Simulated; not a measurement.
## HfOs (Pm-3m): heat capacity C_V against temperature, fitted and tested on a withheld row

System: HfOs (Pm-3m), 1 Hf and 1 Os in the cell. Cell as run: a = 3.225, b = 3.225, c = 3.225 Å, angles 90.0, 90.0, 90.0°, 2 atoms. From the study “HfOs (Pm-3m): from the cell to its phonons”.

Method: DFT PBEsol, scalar-relativistic, plane waves, PAW; PAW set soft_1. Settings shared by all rows: cutoff 420 eV, 16×16×16 k-mesh, 4×4×4 q-mesh, Methfessel-Paxton occupations, smearing width 0.2 eV, PAW set soft 1. Spin-orbit coupling is left out, which can matter for the heavy elements here. These are harmonic frequencies at zero temperature: anharmonic shifts, linewidths and thermal expansion are left out.

Harmonic thermodynamic functions per atom, from the density of states. Interpolated from a 4×4×4 q mesh.

The table, with one value held back:

| temperature (K) | heat capacity C_V (J/mol-atom/K) |
| --- | --- |
| 0 | 0.00 |
| 50 | 7.51 |
| 100 | 17.47 |
| 200 | 22.71 |
| 300 | ? |
| 400 | 24.36 |
| 500 | 24.56 |
| 600 | 24.68 |
| 700 | 24.75 |
| 800 | 24.79 |
| 900 | 24.82 |
| 1000 | 24.85 |

**Question.** Fit the rows given and predict the heat capacity C_V at temperature = 300 K.

**Law.** At high temperature the harmonic heat capacity approaches 3R as C_V = 3R (1 − Θ²/20T² + b/T⁴), a parabola in 1/T², with Θ the second-moment Debye temperature. Only rows above 0.85 × 3R are used. In symbols, C_V = c0 + c1 w + c2 w², w = 10⁴/T², with heat capacity C_V in J/mol-atom/K.

**Fit.** Least squares on 8 rows gives c0 = 24.9396, c1 = -9.4502 and c2 = 2.1276.

| temperature (K) | w | computed | fit | computed − fit |
| --- | --- | --- | --- | --- |
| 200 | 0.25 | 22.71 | 22.710 | 0.000 |
| 400 | 0.0625 | 24.36 | 24.357 | 0.003 |
| 500 | 0.04 | 24.56 | 24.565 | -0.005 |
| 600 | 0.027778 | 24.68 | 24.679 | 0.001 |
| 700 | 0.020408 | 24.75 | 24.748 | 0.002 |
| 800 | 0.015625 | 24.79 | 24.792 | -0.002 |
| 900 | 0.012346 | 24.82 | 24.823 | -0.003 |
| 1000 | 0.01 | 24.85 | 24.845 | 0.005 |

The intercept, 24.94, stands against 3R = 24.94 J/(mol K). From the linear term, Θ = √(−20 × 10⁴ c1 / c0) = 275 K.

**Prediction.** At temperature = 300 K, w = 0.11111, so the law predicts 23.916 J/mol-atom/K. The computed value is 23.91 J/mol-atom/K, within one unit of its last digit of the prediction. The row lies between fitted rows, so this is an interpolation. The miss is of the size of the rounding of the printed values.

Measured cost: 15 min on 4 threads of Arm Neoverse V1, shared host (DFPT phonons, PBEsol, HfOs, 2 atoms, k-mesh 16×16×16, cutoff 420 eV, q-mesh 4×4×4).

[Hosts, paths, dates, database ids (printed as entryN), source tags and the programs' standing remarks are cut or masked in the printed files.]
